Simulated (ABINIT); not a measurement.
**Quasiparticle gap of CaS (Oldhamite) in ABINIT**

Wanted: ground state, empty states, screening and self-energy for CaS (Oldhamite).

Calculated with ABINIT 10.8.3; PBE and many-body steps on it, plane waves.

The database entry behind the starting cell differs from later determinations by our own check (0.1 to 0.3 % short, probably kX units), so it need not match the best structure at ambient conditions.

## (1) The starting structure

Symmetry: Fm-3m, No. 225, cubic system. Conventional cell: a = 5.686 Å, b = 5.686 Å, c = 5.686 Å, α = 90.00°, β = 90.00°, γ = 90.00°. Nearest to Ca lie 6 S at 2.84 Å. S has 6 Ca at 2.84 Å nearest. Farther neighbours and most contacts between anions are not listed.

As a file:

```cif
data_structure
_symmetry_space_group_name_H-M 'Fm-3m'
_symmetry_Int_Tables_number 225
_cell_length_a 5.6860
_cell_length_b 5.6860
_cell_length_c 5.6860
_cell_angle_alpha 90.000
_cell_angle_beta 90.000
_cell_angle_gamma 90.000
_cell_volume 183.83
loop_
_atom_site_label
_atom_site_type_symbol
_atom_site_symmetry_multiplicity
_atom_site_Wyckoff_symbol
_atom_site_fract_x
_atom_site_fract_y
_atom_site_fract_z
_atom_site_occupancy
Ca1 Ca 4 a 0.00000 0.00000 0.00000 1
S1 S 4 b 0.50000 0.00000 0.00000 1
```

The cell and positions come from the Crystallography Open Database and are kept as given unless a step says otherwise.

## (2) Ground state

This step: ABINIT 10.8.3; DFT, PBE, plane waves, norm-conserving pseudopotentials.

The ground-state density comes first.

The input, run.abi:

```
acell 3*1.0 Angstrom
rprim 
  -0.000000000000 2.843000000000 2.843000000000
  2.843000000000 -0.000000000000 2.843000000000
  2.843000000000 2.843000000000 -0.000000000000
ntypat 2
znucl 20 16
natom 2
typat 1 2
xred 
  0.000000000000 0.000000000000 0.000000000000
  0.500000000000 0.500000000000 0.500000000000
pp_dirpath "pseudos"
pseudos "Ca.upf, S.upf"
ecut 28
ngkpt 6 6 6
nshiftk 1
shiftk 0 0 0
kptopt 1
chksymbreak 0
nband 13
occopt 1
tolvrs 1e-10
nstep 60
prtwf 0
optforces 0
optstress 0
indata_prefix "in"
outdata_prefix "out"
tmpdata_prefix "tmp"
```

The run is started by

```bash
> OMP_NUM_THREADS=1 mpirun -n 4 abinit run.abi > log
```

Numbers of over 12 decimals in the logs are rounded to 6 here.

The program printed:

```text
.Version 10.8.3 of ABINIT. v10.8.2 released Aug 2026.

 Symmetries : space group Fm -3 m (#225); Bravais cF (face-center cubic)
================================================================================
 Values of the parameters that define the memory need of the present run
     intxc =       0    ionmov =       0      iscf =       7    lmnmax =       6
     lnmax =       6     mgfft =      40  mpssoang =       3    mqgrid =    3001
     natom =       2  nloc_mem =       1    nspden =       1   nspinor =       1
    nsppol =       1      nsym =      48    n1xccc =    2501    ntypat =       2
    occopt =       1   xclevel =       2
-    mband =          13        mffmem =           1         mkmem =           4
       mpw =        2210          nfft =       64000          nkpt =          16
================================================================================
  Rough estimation (10% accuracy) of disk space for files :
================================================================================

--------------------------------------------------------------------------------
------------- Echo of variables that govern the present computation ------------
--------------------------------------------------------------------------------
 -outvars: echo values of preprocessed input variables --------
            acell      1.8897261259E+00  1.8897261259E+00  1.8897261259E+00 Bohr

      chksymbreak           0
             ecut      2.80000000E+01 Hartree
-          fftalg         312

              ixc     -101130
              kpt      0.00000000E+00  0.00000000E+00  0.00000000E+00
                       1.66666667E-01  0.00000000E+00  0.00000000E+00
                       3.33333333E-01  0.00000000E+00  0.00000000E+00
                       5.00000000E-01  0.00000000E+00  0.00000000E+00
                       1.66666667E-01  1.66666667E-01  0.00000000E+00
                       3.33333333E-01  1.66666667E-01  0.00000000E+00
                       5.00000000E-01  1.66666667E-01  0.00000000E+00
                      -3.33333333E-01  1.66666667E-01  0.00000000E+00
                      -1.66666667E-01  1.66666667E-01  0.00000000E+00
   [... 5 further rows ...]
                      -3.33333333E-01  3.33333333E-01  1.66666667E-01
                      -3.33333333E-01  5.00000000E-01  1.66666667E-01
         kptrlatt        6    0    0      0    6    0      0    0    6
          kptrlen      4.55871010E+01
P           mkmem           4
            natom           2
            nband          13
            ngfft          40      40      40
             nkpt          16
            nstep          60
             nsym          48
           ntypat           2
              occ      2.000000  2.000000  2.000000  2.000000  2.000000  2.000000
                       2.000000  2.000000  0.000000  0.000000  0.000000  0.000000
                       0.000000
        optforces           0
        optstress           0
            prtwf           0
            rprim     -0.0000000000E+00  2.8430000000E+00  2.8430000000E+00
[...]
spgroup         225

           tolvrs      1.00000000E-10

             xred      0.0000000000E+00  0.0000000000E+00  0.0000000000E+00
[...]
znucl       20.00000   16.00000

================================================================================

 chkinp: Checking input parameters for consistency.

================================================================================
== DATASET  1 ==================================================================
-   mpi_nproc: 4, omp_nthreads: 1 (-1 if OMP is not activated)

--- !DatasetInfo
iteration_state: {dtset: 1, }
dimensions: {natom: 2, nkpt: 16, mband: 13, nsppol: 1, nspinor: 1, nspden: 1, mpw: 2210, }
cutoff_energies: {ecut:  28.0, pawecutdg:  -1.0, }
electrons: {nelect:   1.60000000E+01, charge:   0.00000000E+00, occopt:   1.00000000E+00, tsmear:   1.00000000E-02, }

 Real(R)+Recip(G) space primitive vectors, cartesian coordinates (Bohr,Bohr^-1):
 R(1)=  0.0000000  5.3724914  5.3724914  G(1)= -0.0930667  0.0930667  0.0930667
 R(2)=  5.3724914  0.0000000  5.3724914  G(2)=  0.0930667 -0.0930667  0.0930667
 R(3)=  5.3724914  5.3724914  0.0000000  G(3)=  0.0930667  0.0930667 -0.0930667
 Unit cell volume ucvol=  3.1013957E+02 bohr^3
 Angles (23,13,12)=  6.00000000E+01  6.00000000E+01  6.00000000E+01 degrees

 getcut: wavevector=  0.0000  0.0000  0.0000  ngfft=  40  40  40
         ecut(hartree)=     28.000   => boxcut(ratio)=   2.21017

 getcut : COMMENT -
  Note that boxcut > 2.2 ; recall that boxcut=Gcut(box)/Gcut(sphere) = 2
  is sufficient for exact treatment of convolution.
  Such a large boxcut is a waste : you could raise ecut
  e.g. ecut=   34.193873 Hartrees makes boxcut=2

--- Pseudopotential description ------------------------------------------------
- Ca Generated using ONCVPSP code by D. R. Hamann
- 20.00000  10.00000  171031                  znucl, zion, pspdat
12 -101130 2 -1 1766                          pspcod,pspxc,lmax,lloc,mmax
     nproj     2     2     2
  pspatm : epsatm=   12.33471919
         --- l  ekb(1:nproj) -->
[...]
pspatm: atomic psp has been read  and splines computed

- S Generated using ONCVPSP code by D. R. Hamann
- 16.00000   6.00000  171031                  znucl, zion, pspdat
12 -101130 2 -1 1146                          pspcod,pspxc,lmax,lloc,mmax
     nproj     2     2     2
  pspatm : epsatm=    9.01821529
         --- l  ekb(1:nproj) -->
[...]
2   -3.547662   -0.986524
 pspatm: atomic psp has been read  and splines computed

   3.41646952E+02                                ecore*ucvol(ha*bohr**3)
--------------------------------------------------------------------------------

_setup2: Arith. and geom. avg. npw (full set) are    2194.079    2194.054

================================================================================

--- !BeginCycle
iteration_state: {dtset: 1, }
solver: {iscf: 7, nstep: 60, nline: 4, wfoptalg: 0, }
tolerances: {tolvrs: 1.00E-10, }

     iter   Etot(hartree)      deltaE(h)  residm     vres2
 ETOT  1  -49.876104770772    -4.988E+01 9.347E-02 9.002E+01
 ETOT  2  -49.904708272429    -2.860E-02 3.606E-02 2.251E+01
 ETOT  3  -49.908034044516    -3.326E-03 7.276E-03 6.955E-02
 ETOT  4  -49.908043790037    -9.746E-06 1.370E-03 1.576E-03
 ETOT  5  -49.908044050612    -2.606E-07 8.648E-04 3.287E-04
 ETOT  6  -49.908044083362    -3.275E-08 4.114E-04 7.285E-06
 ETOT  7  -49.908044083939    -5.774E-10 3.239E-04 4.443E-07
 ETOT  8  -49.908044083981    -4.179E-11 3.204E-04 6.224E-10
 ETOT  9  -49.908044083983    -2.046E-12 2.377E-04 1.059E-11

 At SCF step    9       vres2   =  1.06E-11 < tolvrs=  1.00E-10 =>converged.

--- !ResultsGS
iteration_state: {dtset: 1, }
comment   : Summary of ground state results
lattice_vectors:
- [ -0.0000000,   5.3724914,   5.3724914, ]
- [  5.3724914,  -0.0000000,   5.3724914, ]
- [  5.3724914,   5.3724914,  -0.0000000, ]
lattice_lengths: [   7.59785,    7.59785,    7.59785, ]
lattice_angles: [ 60.000,  60.000,  60.000, ] # degrees, (23, 13, 12)
lattice_volume:   3.1013957E+02
convergence: {deltae: -2.046E-12, res2:  1.059E-11, residm:  2.377E-04, diffor:  0.000E+00, }
etotal    :  -4.99080441E+01
entropy   :   0.00000000E+00
fermie    :   1.54929128E-01
cartesian_stress_tensor: null
pressure_GPa: null
xred      :
- [  0.0000E+00,   0.0000E+00,   0.0000E+00, Ca]
- [  5.0000E-01,   5.0000E-01,   5.0000E-01,  S]
cartesian_forces: null
force_length_stats: {min: null, max: null, mean: null, }

 Integrated electronic density in atomic spheres:
 ------------------------------------------------
 Atom  Sphere_radius  Integrated_density
    1        2.00000          7.57634939
    2        2.00000          3.91798012
================================================================================

 ----iterations are completed or convergence reached----

 Mean square residual over all n,k,spin=   26.367E-07; max=  23.774E-05
 reduced coordinates (array xred) for    2 atoms
       0.000000000000      0.000000000000      0.000000000000
       0.500000000000      0.500000000000      0.500000000000
 rms dE/dt=  0.0000E+00; max dE/dt=  0.0000E+00; dE/dt below (all hartree)
    1       0.000000000000      0.000000000000      0.000000000000
    2       0.000000000000      0.000000000000      0.000000000000

 cartesian coordinates (angstrom) at end:
    1      0.000000     0.000000     0.000000
    2      2.843000     2.843000     2.843000
 length scales=  1.889726125908  1.889726125908  1.889726125908 bohr
              =  1.000000000000  1.000000000000  1.000000000000 angstroms
 prteigrs : about to open file out_EIG
 Fermi (or HOMO) energy (hartree) =   0.15493   Average Vxc (hartree)=  -0.34626
 Eigenvalues (hartree) for nkpt=  16  k points:
 kpt#   1, nband= 13, wtk=  0.00463, kpt=  0.0000  0.0000  0.0000 (reduced coord)
  -1.28617   -0.58697   -0.58697   -0.58697   -0.26163    0.15493    0.15493    0.15493
   0.30791    0.30791    0.30793    0.30865    0.32966
 prteigrs : prtvol=0 or 1, do not print more k-points.

--- !EnergyTerms
iteration_state     : {dtset: 1, }
comment             : Components of total free energy in Hartree
kinetic             :  1.72031933490145E+01
hartree             :  9.41871708399309E+00
xc                  : -1.05869088750642E+01
Ewald energy        : -3.51005304371926E+01
psp_core            :  1.10159098579617E+00
local_psp           : -3.67428854818475E+01
non_local_psp       :  4.79877929131760E+00
total_energy        : -4.99080440839830E+01
total_energy_eV     : -1.35806706435071E+03
band_energy         : -5.98095942097983E+00

== END DATASET(S) ==============================================================
================================================================================

 -outvars: echo values of variables after computation  --------
           etotal     -4.9908044084E+01
            nband          13
             nkpt          16
          spgroup         225
 [... the other variables as echoed above ...]

 Calculation completed.
```

It took 6.7 s on 4 MPI ranks of Arm Neoverse V1, shared host; peak memory 0.28 GiB.

This step gave:

| Item | Value |
| --- | --- |
| total energy | -1358.0671 eV |
| gap | 2.353 eV |
| k of the valence top | 0, 0, 0 |
| k of the conduction bottom | 0.5, 0.5, 0 |
| least direct gap | 3.162 eV |

The gap is indirect, with the least direct gap 0.81 eV higher.

(Part 1 of 3 ends here.)

[Paths, hosts, dates, memory and timing lines, banners, echoed tables and standing remarks are left out of the program output.]

[Logs are printed without paths, hosts, clocks, repeated set-up lines and the standing remarks that a program may print on its own settings, such as how far it seeks lower states.]

[Runs of the session that timed out or met a known fault of the program may be left out.]

[Hosts, paths, dates, database ids (printed as entryN), source tags and the programs' standing remarks are cut or masked in the printed files.]

[G0W0 gaps are taken among the corrected bands and points alone; a level outside them can change the order at an edge.]

[Where the unnamed code stands beside ABINIT at settings called matched, ABINIT's density can come from a denser mesh and the files from another edition; pairs whose starting gaps differed by over 0.03 eV were left out, so agreement reads better than it is.]
